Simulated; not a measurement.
## BP (F-43m): Na_B, q = −2

One charge state (−2) of a substitutional impurity in BP (F-43m), run in a cell of 54 host atoms with 1 B taken out and 1 Na put in.

Method: plane-wave PAW DFT, r2SCAN; relaxation and single points of a defect supercell at fixed charge in a uniform background.

## 1. The structure

The cell holds 54 atoms: 26 B, 27 P and 1 Na. Cell: a = 9.623 Å, b = 9.623 Å, c = 9.623 Å, α = 60.0°, β = 60.0°, γ = 60.0°. It derives from BP (space group F-43m). Nearest the centre at fractional (0.667, 0.333, 0.667): Na47 at 0.00 Å, P22 at 1.96 Å, P40 at 1.96 Å, P24 at 1.96 Å, P28 at 1.96 Å, B41 at 3.21 Å, B35 at 3.21 Å, B29 at 3.21 Å. The cell carries charge −2.

Structure file:

```xyz
54
Lattice="0.0000 6.8046 6.8046 6.8046 0.0000 6.8046 6.8046 6.8046 0.0000" Properties=species:S:1:pos:R:3 pbc="T T T"
B     0.0000    0.0000    0.0000
P     3.4023    3.4023    3.4023
B     2.2682    2.2682    0.0000
P     5.6705    5.6705    3.4023
B     4.5364    4.5364    0.0000
P     7.9386    7.9386    3.4023
B     2.2682    0.0000    2.2682
P     5.6705    3.4023    5.6705
B     4.5364    2.2682    2.2682
P     7.9386    5.6705    5.6705
B     6.8046    4.5364    2.2682
P    10.2068    7.9386    5.6705
B     4.5364    0.0000    4.5364
P     7.9386    3.4023    7.9386
B     6.8046    2.2682    4.5364
P    10.2068    5.6705    7.9386
B     9.0727    4.5364    4.5364
P    12.4750    7.9386    7.9386
B     0.0000    2.2682    2.2682
P     3.4023    5.6705    5.6705
B     2.2682    4.5364    2.2682
P     5.6705    7.9386    5.6705
B     4.5364    6.8046    2.2682
P     7.9386   10.2068    5.6705
B     2.2682    2.2682    4.5364
P     5.6705    5.6705    7.9386
B     4.5364    4.5364    4.5364
P     7.9386    7.9386    7.9386
B     6.8046    6.8046    4.5364
P    10.2068   10.2068    7.9386
B     4.5364    2.2682    6.8046
P     7.9386    5.6705   10.2068
B     6.8046    4.5364    6.8046
P    10.2068    7.9386   10.2068
B     9.0727    6.8046    6.8046
P    12.4750   10.2068   10.2068
B     0.0000    4.5364    4.5364
P     3.4023    7.9386    7.9386
B     2.2682    6.8046    4.5364
P     5.6705   10.2068    7.9386
B     4.5364    9.0727    4.5364
P     7.9386   12.4750    7.9386
B     2.2682    4.5364    6.8046
P     5.6705    7.9386   10.2068
B     4.5364    6.8046    6.8046
P     7.9386   10.2068   10.2068
Na    6.8046    9.0727    6.8046
P    10.2068   12.4750   10.2068
B     4.5364    4.5364    9.0727
P     7.9386    7.9386   12.4750
B     6.8046    6.8046    9.0727
P    10.2068   10.2068   12.4750
B     9.0727    9.0727    9.0727
P    12.4750   12.4750   12.4750
```

The host's dielectric constants go in as inputs: 9.31 for the electrons alone, 9.42 with the ions, computed on the host (DFPT, PBEsol, on the r2SCAN cell), and a cell off the functional's own equilibrium shifts the ionic part.

The cell's shortest repeat is 9.6 Å.

## 2. Relaxation, r2SCAN

Random displacements of about 0.05 Å break the site symmetry at the start, so that the relaxation can reach a distorted minimum if there is one. Forces are taken on a 2×2×2 shifted mesh. The cell holds 2 electrons more than the neutral one, with a uniform background that keeps it neutral on the whole.

File qm2.relax/input.yaml:

```yaml
crystal:
  lattice:
    - [0.0, 2.26818541, 2.26818541]
    - [2.26818541, 0.0, 2.26818541]
    - [2.26818541, 2.26818541, 0.0]
  atoms:
    - { symbol: B, position: [0.0, 0.0, 0.0] }
    - { symbol: P, position: [0.75, 0.75, 0.75] }
  supercell: [3, 3, 3]
  defects: [{ substitution: { at: 46, symbol: Na } }]
total_charge: -2
basis:
  ecutwfc: 500
  xc_grid: 2
hamiltonian:
  xc: r2scan
  pseudopotentials: { kind: paw, paw: { folder: soft_1 } }
kpoints:
  mp_grid: { grid: [2, 2, 2], shift: [0.5, 0.5, 0.5] }
scf:
  occupations: { method: fixed }
  max_iter: 60
output:
  forces: true
  charged_corrections: { epsilon: 9.31, static_epsilon: 9.42 }
relax:
  f_tol: 0.02
  max_steps: 80
  random_displacement: { amplitude: 0.05, seed: 8035 }
checkpoint:
  write: "../qm2.relax.run"
  compress: false
  write_wavefunctions: true
  write_every: 100000
```

Launch:

```
dft run input.yaml --threads 4 --pin off --max-ram 7536MiB --backend cpu --events-out ev --progress --plain --runs-dir out
```

Numbers of over 12 decimals in the logs are rounded to 6 here.

Output:

```text
[... repeated set-up lines and file paths are left out, and long positions are rounded to six places ...]
Engine: dft, x86_64-unknown-linux-gnu
Pseudopotentials: kind: paw
Pseudopotential: B, paw, valence charge 3, recommended cutoff 500 eV (meta_gga), soft_1/B.paw
Pseudopotential: P, paw, valence charge 5, recommended cutoff 500 eV (meta_gga), soft_1/P.paw
Pseudopotential: Na, paw, valence charge 9, recommended cutoff 500 eV (meta_gga), soft_1/Na.paw
Functional definition: r2SCAN
  parameter k0 = 0.174
  parameter k1 = 0.065
  parameter a1 = 4.9479
  exchange = r2scan_x(k0 = k0, k1 = k1, a1 = a1)
  correlation = r2scan_c
Crystal: 54 atoms, lattice volume = 630.129 Å³
Basis set: ecut = 500 eV, 16049 PW (Γ), exchange–correlation on 144×144×144 points (8 copies of the dense FFT grid, shifted against one another)
Bands: 166, of which v1, the nominal top of the filled ones, is band 112 counted from 1 (111 counted from 0)
Symmetry: 1 space group operations
k-points: 4 of 8 (time reversal used)
Non-local potential: B, projectors of the file, l = 0: 2, l = 1: 2, l = 2: 1
Non-local potential: P, projectors of the file, l = 0: 2, l = 1: 2, l = 2: 1
Non-local potential: Na, projectors of the file, l = 0: 3, l = 1: 2, l = 2: 1
PAW form: soft (Blöchl's): semilocal exchange-correlation on the pseudo side does not see the compensation charge
PAW frozen core: B, regenerated for the run's functional (the file was generated under x = pbe(κ = 0.804, μ = 0.219515), c = pbe(β = 0.066725))
PAW frozen core: P, regenerated for the run's functional (the file was generated under x = pbe(κ = 0.804, μ = 0.219515), c = pbe(β = 0.066725))
PAW frozen core: Na, regenerated for the run's functional (the file was generated under x = pbe(κ = 0.804, μ = 0.219515), c = pbe(β = 0.066725))
PAW one-centre angular grid: B, 302 points (default); XC on 223 of its mesh's 2233 points in the sphere
PAW one-centre angular grid: P, 302 points (default); XC on 160 Gauss nodes
PAW one-centre angular grid: Na, 302 points (default); XC on 317 of its mesh's 2451 points in the sphere
Initial density: superposition of atomic densities (chi_scale 0.1, normalization cell, long waves kept (reshape's long-wave potential 0.12 eV rms))
Initial wavefunctions: pseudopotential atomic-orbital guess
Functional: x = r2scan, c = r2scan; τ floored in thin density (d = 2e-4 eV/Å³)
SCF iter   1: F=—  HF=-26060.055551 eV  |F-HF|=—  |Δ(HF+E_count)|=         —  Δρ=8.57e-2  dr2=5.74e1  dr2_τ=5.66e0  ethr=3.10e-3  ⟨swp⟩=6.0  Hψ=2443  notcnv=0  defer=202
preconditioner: auto → Resta (q_TF=auto, 2.296 Å⁻¹)  ε∞=4.5  [insulator: Δε(μ)=1.870 eV  Ē_g=11.617 eV  n_scr=136 (ndim 8)  ℏωp=21.7 eV  f_vac=0.000  ε∞_Penn≈4.5]
SCF iter   2: F=—  HF=-26049.860585 eV  |F-HF|=—  |Δ(HF+E_count)|=    1.02e1  Δρ=4.25e-2  dr2=1.21e1  dr2_τ=2.31e-1  ethr=3.10e-3  ⟨swp⟩=3.8  Hψ=1216  notcnv=0  defer=198
SCF iter   3: F=—  HF=-26048.552708 eV  |F-HF|=—  |Δ(HF+E_count)|=    1.31e0  Δρ=8.74e-3  dr2=5.16e-1  dr2_τ=1.49e-2  ethr=3.10e-3  ⟨swp⟩=3.5  Hψ=1232  notcnv=0  defer=197
SCF iter   4: F=—  HF=-26048.580767 eV  |F-HF|=—  |Δ(HF+E_count)|=   2.81e-2  Δρ=1.60e-3  dr2=2.62e-2  dr2_τ=1.59e-3  ethr=2.30e-4  ⟨swp⟩=3.0  Hψ=976  notcnv=0  defer=207
SCF iter   5: F=—  HF=-26048.580286 eV  |F-HF|=—  |Δ(HF+E_count)|=   4.82e-4  Δρ=5.60e-4  dr2=1.23e-3  dr2_τ=1.13e-4  ethr=1.17e-5  ⟨swp⟩=3.5  Hψ=848  notcnv=0  defer=208
SCF iter   6: F=—  HF=-26048.580927 eV  |F-HF|=—  |Δ(HF+E_count)|=   6.41e-4  Δρ=9.90e-5  dr2=4.62e-5  dr2_τ=4.81e-6  ethr=5.48e-7  ⟨swp⟩=2.0  Hψ=1057  notcnv=0  defer=208
SCF iter   7: F=-26048.580939 eV  HF=-26048.580942 eV  |F-HF|=2.95e-6  |Δ(HF+E_count)|=   1.57e-5  Δρ=2.18e-5  dr2=4.84e-6  dr2_τ=1.59e-7  ethr=4.46e-9  ⟨swp⟩=6.0  Hψ=2220  notcnv=0
SCF 1 converged in 7 iterations: F = -26048.580939 eV  dr2 = 4.84e-6
  greatest PAW one-centre occupation: 1.006 electrons in one spin orbital (limit 2), on the Na atom at site 46 (counted from 0), in its partial waves of l = 1
relax step   1: F+E_penalty+E_count = -26048.58093935 eV  Δ(F+E_penalty+E_count) = +0.000e0 eV  max|allowed force component| = 6.404e0 eV/Å  Δτ_max = 0.0000 Å  (7 SCF iters, dr2 threshold 1.00e-5 eV, accepted)
[... the SCF cycles and remarks between the steps are left out from here to the last step ...]
relax step   2: F+E_penalty+E_count = -26053.90908573 eV  Δ(F+E_penalty+E_count) = -5.328e0 eV  max|allowed force component| = 2.645e0 eV/Å  Δτ_max = 0.1976 Å  (5 SCF iters, dr2 threshold 1.00e-4 eV, accepted)
relax step   3: F+E_penalty+E_count = -26055.27951323 eV  Δ(F+E_penalty+E_count) = -1.370e0 eV  max|allowed force component| = 1.070e0 eV/Å  Δτ_max = 0.2000 Å  (5 SCF iters, dr2 threshold 1.00e-4 eV, accepted)
relax step   4: F+E_penalty+E_count = -26055.54281444 eV  Δ(F+E_penalty+E_count) = -2.633e-1 eV  max|allowed force component| = 4.781e-1 eV/Å  Δτ_max = 0.1792 Å  (5 SCF iters, dr2 threshold 1.00e-4 eV, accepted)
relax step   5: F+E_penalty+E_count = -26055.69906835 eV  Δ(F+E_penalty+E_count) = -1.563e-1 eV  max|allowed force component| = 2.314e-1 eV/Å  Δτ_max = 0.1957 Å  (5 SCF iters, dr2 threshold 3.74e-5 eV, accepted)
relax step   6: F+E_penalty+E_count = -26055.68149304 eV  Δ(F+E_penalty+E_count) = +1.758e-2 eV  max|allowed force component| = 3.735e-1 eV/Å  Δτ_max = 0.1601 Å  (5 SCF iters, dr2 threshold 1.07e-5 eV, rejected (line search))
relax step   7: F+E_penalty+E_count = -26055.73500132 eV  Δ(F+E_penalty+E_count) = -3.593e-2 eV  max|allowed force component| = 1.337e-1 eV/Å  Δτ_max = 0.0800 Å  (7 SCF iters, accepted)
relax step   8: F+E_penalty+E_count = -26055.77144037 eV  Δ(F+E_penalty+E_count) = -3.644e-2 eV  max|allowed force component| = 1.900e-1 eV/Å  Δτ_max = 0.1000 Å  (5 SCF iters, dr2 threshold 4.18e-6 eV, accepted)
relax step   9: F+E_penalty+E_count = -26055.82621615 eV  Δ(F+E_penalty+E_count) = -5.478e-2 eV  max|allowed force component| = 2.209e-1 eV/Å  Δτ_max = 0.1500 Å  (5 SCF iters, dr2 threshold 1.20e-5 eV, accepted)
relax step  10: F+E_penalty+E_count = -26055.86949247 eV  Δ(F+E_penalty+E_count) = -4.328e-2 eV  max|allowed force component| = 4.133e-2 eV/Å  Δτ_max = 0.2000 Å  (5 SCF iters, dr2 threshold 4.88e-5 eV, accepted)
relax step  11: F+E_penalty+E_count = -26055.86949301 eV  Δ(F+E_penalty+E_count) = -5.372e-7 eV  max|allowed force component| = 4.115e-2 eV/Å  Δτ_max = 0.0000 Å  (3 SCF iters, accepted)
SCF iter   1: F=—  HF=-26055.858203 eV  |F-HF|=—  |Δ(HF+E_count)|=         —  Δρ=8.14e-4  dr2=2.58e-3  dr2_τ=1.32e-2  ethr=1.12e-5  ⟨swp⟩=6.0  Hψ=1352  notcnv=0  defer=208
SCF iter   2: F=—  HF=-26055.871071 eV  |F-HF|=—  |Δ(HF+E_count)|=   1.29e-2  Δρ=4.74e-4  dr2=7.50e-4  dr2_τ=7.12e-5  ethr=1.15e-6  ⟨swp⟩=2.0  Hψ=1152  notcnv=0  defer=208
SCF iter   3: F=—  HF=-26055.871122 eV  |F-HF|=—  |Δ(HF+E_count)|=   5.06e-5  Δρ=5.55e-5  dr2=1.08e-5  dr2_τ=1.82e-6  ethr=3.35e-7  ⟨swp⟩=2.8  Hψ=927  notcnv=0  defer=208
SCF iter   4: F=—  HF=-26055.870916 eV  |F-HF|=—  |Δ(HF+E_count)|=   2.06e-4  Δρ=2.02e-5  dr2=1.39e-6  dr2_τ=1.40e-7  ethr=4.83e-9  ⟨swp⟩=3.0  Hψ=934  notcnv=0  defer=206
SCF iter   5: F=-26055.870917 eV  HF=-26055.870917 eV  |F-HF|=2.70e-9  |Δ(HF+E_count)|=   1.10e-6  Δρ=2.85e-6  dr2=5.82e-8  dr2_τ=3.96e-9  ethr=4.46e-11  ⟨swp⟩=4.5  Hψ=2538  notcnv=0
SCF 12 converged in 5 iterations: F = -26055.870917 eV  dr2 = 5.82e-8
relax step  12: F+E_penalty+E_count = -26055.87091718 eV  Δ(F+E_penalty+E_count) = -1.424e-3 eV  max|allowed force component| = 9.082e-3 eV/Å  Δτ_max = 0.0313 Å  (5 SCF iters, accepted)
NSCF: frozen V_eff on 4 k-points
the band table was solved once a step of the walk had ended and its energy, with any forces and stress, was formed, with the checks that follow a solve (3937 applications of the Hamiltonian). They found nothing against the state; [...]
iter 1 solved again at ethr=2.60e-11 eV; its pass at ethr=3.10e-3 eV (dr2=5.83e-8 eV) is discarded
SCF iter   1: F=—  HF=-26055.870917 eV  |F-HF|=—  |Δ(HF+E_count)|=         —  Δρ=2.86e-6  dr2=5.83e-8  dr2_τ=3.96e-9  ethr=2.60e-11  ⟨swp⟩=1.0  Hψ=1844  notcnv=0
SCF iter   2: F=-26055.870917 eV  HF=-26055.870917 eV  |F-HF|=8.40e-9  |Δ(HF+E_count)|=   1.31e-8  Δρ=1.67e-6  dr2=1.54e-8  dr2_τ=7.33e-10  ethr=2.60e-11  ⟨swp⟩=4.0  Hψ=1652  notcnv=0
SCF 13 converged in 2 iterations: F = -26055.870917 eV  dr2 = 1.54e-8
NSCF: frozen V_eff on 4 k-points
the band table was solved once a step of the walk had ended and its energy, with any forces and stress, was formed, with the checks that follow a solve (2509 applications of the Hamiltonian). They found nothing against the state; [...]
SCF converged after 2 iterations
Free energy (F): -26055.870917 eV
Harris-Foulkes:  -26055.870917 eV  (|F-HF|=8.40e-9)
Internal energy: -26055.870917 eV  (E = F + TS)
E sigma→0 (E₀):  -26055.870917 eV
Fermi energy:    10.192485 eV
--- Per-component energies (eV) ---
  E_band       = 365.779995
  E_kinetic    = 3382.316371
  E_local      = -3121.170789  (includes V_loc(G=0)·N_el)
  E_nonlocal   = 1333.241128
  E_hartree    = 1008.180251
  E_xc         = -2772.768050
  E_vxc        = -2994.849106  (∫ρ·V_xc dr)
  E_paw        = -17653.274732  (= ΣΔE_a)
  E_vpaw       = -388.077798  (= ΣTr[D̂ρ^β])
  E_aug_tail   = -0.000032  (compensation charges beyond the density's cutoff)
  E_vtau       = 137.958993  (kinetic-family band-sum trace: ∫τ·v_τ [+ j·A + Jᵃ·Aᵃ] dr)
  E_ewald      = -8229.436559
  E_core_change = -2.958506  (= ΣΔE_core)
  E_smearing   = -0.000000  (= −TS)
  E_closure    = 0.000000  (closes the sum)
  E_deformation_potential = -32.788843  (in the stress; not in F)
  Σ components = -26055.870917   (vs F -26055.870917, Δ=0.00e0)
--- Forces (eV/Å), atoms counted from 1 ---
  atom   1  B     -0.00137712    -0.00065337    -0.00376589
  atom   2  P      0.00182227     0.00135218     0.00191620
  [... 19 atoms left out ...]
  atom  22  P     -0.00438070    -0.00432638     0.00852839
  [... 1 atom left out ...]
  atom  24  P      0.00094611    -0.00051161    -0.00241955
  atom  25  B     -0.00179082     0.00295979    -0.00021136
  [... 2 atoms left out ...]
  atom  28  P     -0.00065970    -0.00899731    -0.00330784
  atom  29  B     -0.00189070     0.00237912    -0.00130861
  [... 5 atoms left out ...]
  atom  35  B     -0.00107938     0.00048346    -0.00290830
  [... 4 atoms left out ...]
  atom  40  P     -0.00896636    -0.00023286    -0.00335139
  atom  41  B      0.00269600    -0.00144679    -0.00097654
  [... 3 atoms left out ...]
  atom  45  B      0.00387076     0.00346377    -0.00316800
  [... 1 atom left out ...]
  atom  47  Na     0.00624340     0.00666231     0.00790568
  [... 7 atoms left out ...]
  max |Σ_I F_I| component: 4.61e-3 eV/Å
--- Charged-cell corrections in eV (Makov–Payne, q = -2.000 e, ε = 9.420) ---
  F (periodic)     = -26055.870917  (uncorrected; the corrections below are reported, never added to it)
  E_corr1          = +1.029977  (monopole, q²α_M/2εL)
  F Makov-Payne    = -26054.840941  (F + E_corr1; no measured alignment; for a localised charge, not one spread in a band: unchecked)
  no potential alignment in this run, which stands beside a crystal: run the host's input off dft write-host-input, and read the two finished runs by dft place-levels (neither reads a slab, a wire or a sheet, whose cell leaves a vacuum)
--- Band table (eV) ---
  k-point 0: bands = ["-43.7613", "-14.3293", "-14.2442", "-14.2421", [... 158 left out ...] "15.8303", "15.8834", "15.9037", "16.5941"]
  k-point 1: bands = ["-43.7613", "-14.3294", "-14.2442", "-14.2421", [... 158 left out ...] "15.6504", "15.7551", "15.7883", "15.8401"]
  [... further k-points left out ...]
--- Relaxed structure (12 steps of the walk, 11 accepted, 0 SCFs on fresh bases) ---
  F+E_penalty+E_count = -26055.87091718 eV   max|allowed force component| = 9.082e-3 eV/Å
  atoms:
    - { symbol: B, position: [0.001104, 0.001549, -0.003063] }
    - { symbol: P, position: [0.245445, 0.253356, 0.249250] }
    [... 19 atoms left out ...]
    - { symbol: P, position: [0.579915, 0.246582, 0.573232] }
    [... 1 atom left out ...]
    - { symbol: P, position: [0.544445, 0.211098, 1.034298] }
    - { symbol: B, position: [0.326560, 0.336910, 0.001169] }
    [... 2 atoms left out ...]
    - { symbol: P, position: [0.579705, 0.600741, 0.573927] }
    - { symbol: B, position: [0.335312, 0.333003, 0.660889] }
    [... 5 atoms left out ...]
    - { symbol: B, position: [0.335001, 0.672103, 0.661059] }
    [... 4 atoms left out ...]
    - { symbol: P, position: [0.933997, 0.246393, 0.573967] }
    - { symbol: B, position: [0.666330, 0.001981, 0.660884] }
    [... 3 atoms left out ...]
    - { symbol: B, position: [0.667739, 0.334404, 0.330692] }
    [... 1 atom left out ...]
    - { symbol: Na, position: [0.639988, 0.306784, 0.746359] }
    [... 7 atoms left out ...]
```

Elapsed: 1.8 min, on 4 threads of Intel Xeon 6975P-C (Granite Rapids), shared host; peak memory 3.1 GiB.

Step by step:

```csv
step,energy less that of the first step (eV),largest force component (eV/Å)
1,0.0000,6.4045
2,-5.3281,2.6451
3,-6.6986,1.0701
4,-6.9619,0.4781
5,-7.1181,0.2314
6,-7.1006,0.3735
7,-7.1541,0.1337
8,-7.1905,0.1900
9,-7.2453,0.2209
10,-7.2886,0.0413
11,-7.2886,0.0412
12,-7.2900,0.0091
```

Relaxation step 6 was tried and not accepted.

The atoms that moved most (Å, from the sites as typed, ahead of the random displacement, the mean shift of all atoms taken out):

```csv
atom,dx,dy,dz,length
P24,0.531,0.532,-0.532,0.921
Na47,0.357,0.356,-0.365,0.623
P22,-0.096,-0.096,-0.049,0.145
P28,0.050,-0.093,0.091,0.139
P40,-0.093,0.050,0.090,0.139
B37,-0.043,0.028,-0.025,0.057
B25,0.028,-0.042,-0.025,0.056
B41,-0.030,-0.046,0.008,0.056
```

The largest force component ends at 0.0091 eV/Å, within the tolerance of 0.02 eV/Å. The energy fell by 7.29 eV, counted from the randomly displaced start.

Neighbours of Na47 at the end:

```csv
atom,distance (Å)
P24,2.262
P22,2.389
P28,2.392
P40,2.392
B25,2.763
B37,2.764
B43,2.769
B29,3.286
B41,3.287
B35,3.294
B5,3.295
B53,3.299
B11,3.300
```

[end of part 1 of 2]

[Logs are printed without paths, hosts, clocks, repeated set-up lines and the standing remarks that a program may print on its own settings, such as how far it seeks lower states.]

[Hosts, paths, dates, database ids (printed as entryN), source tags and the programs' standing remarks are cut or masked in the printed files.]

[A defect's name tells the site on which it was built; relaxed atoms can leave that site.]

[For some hosts the program warned that the k-mesh of the response run may be too coarse for force constants and the static dielectric constant; such warnings are not shown here.]
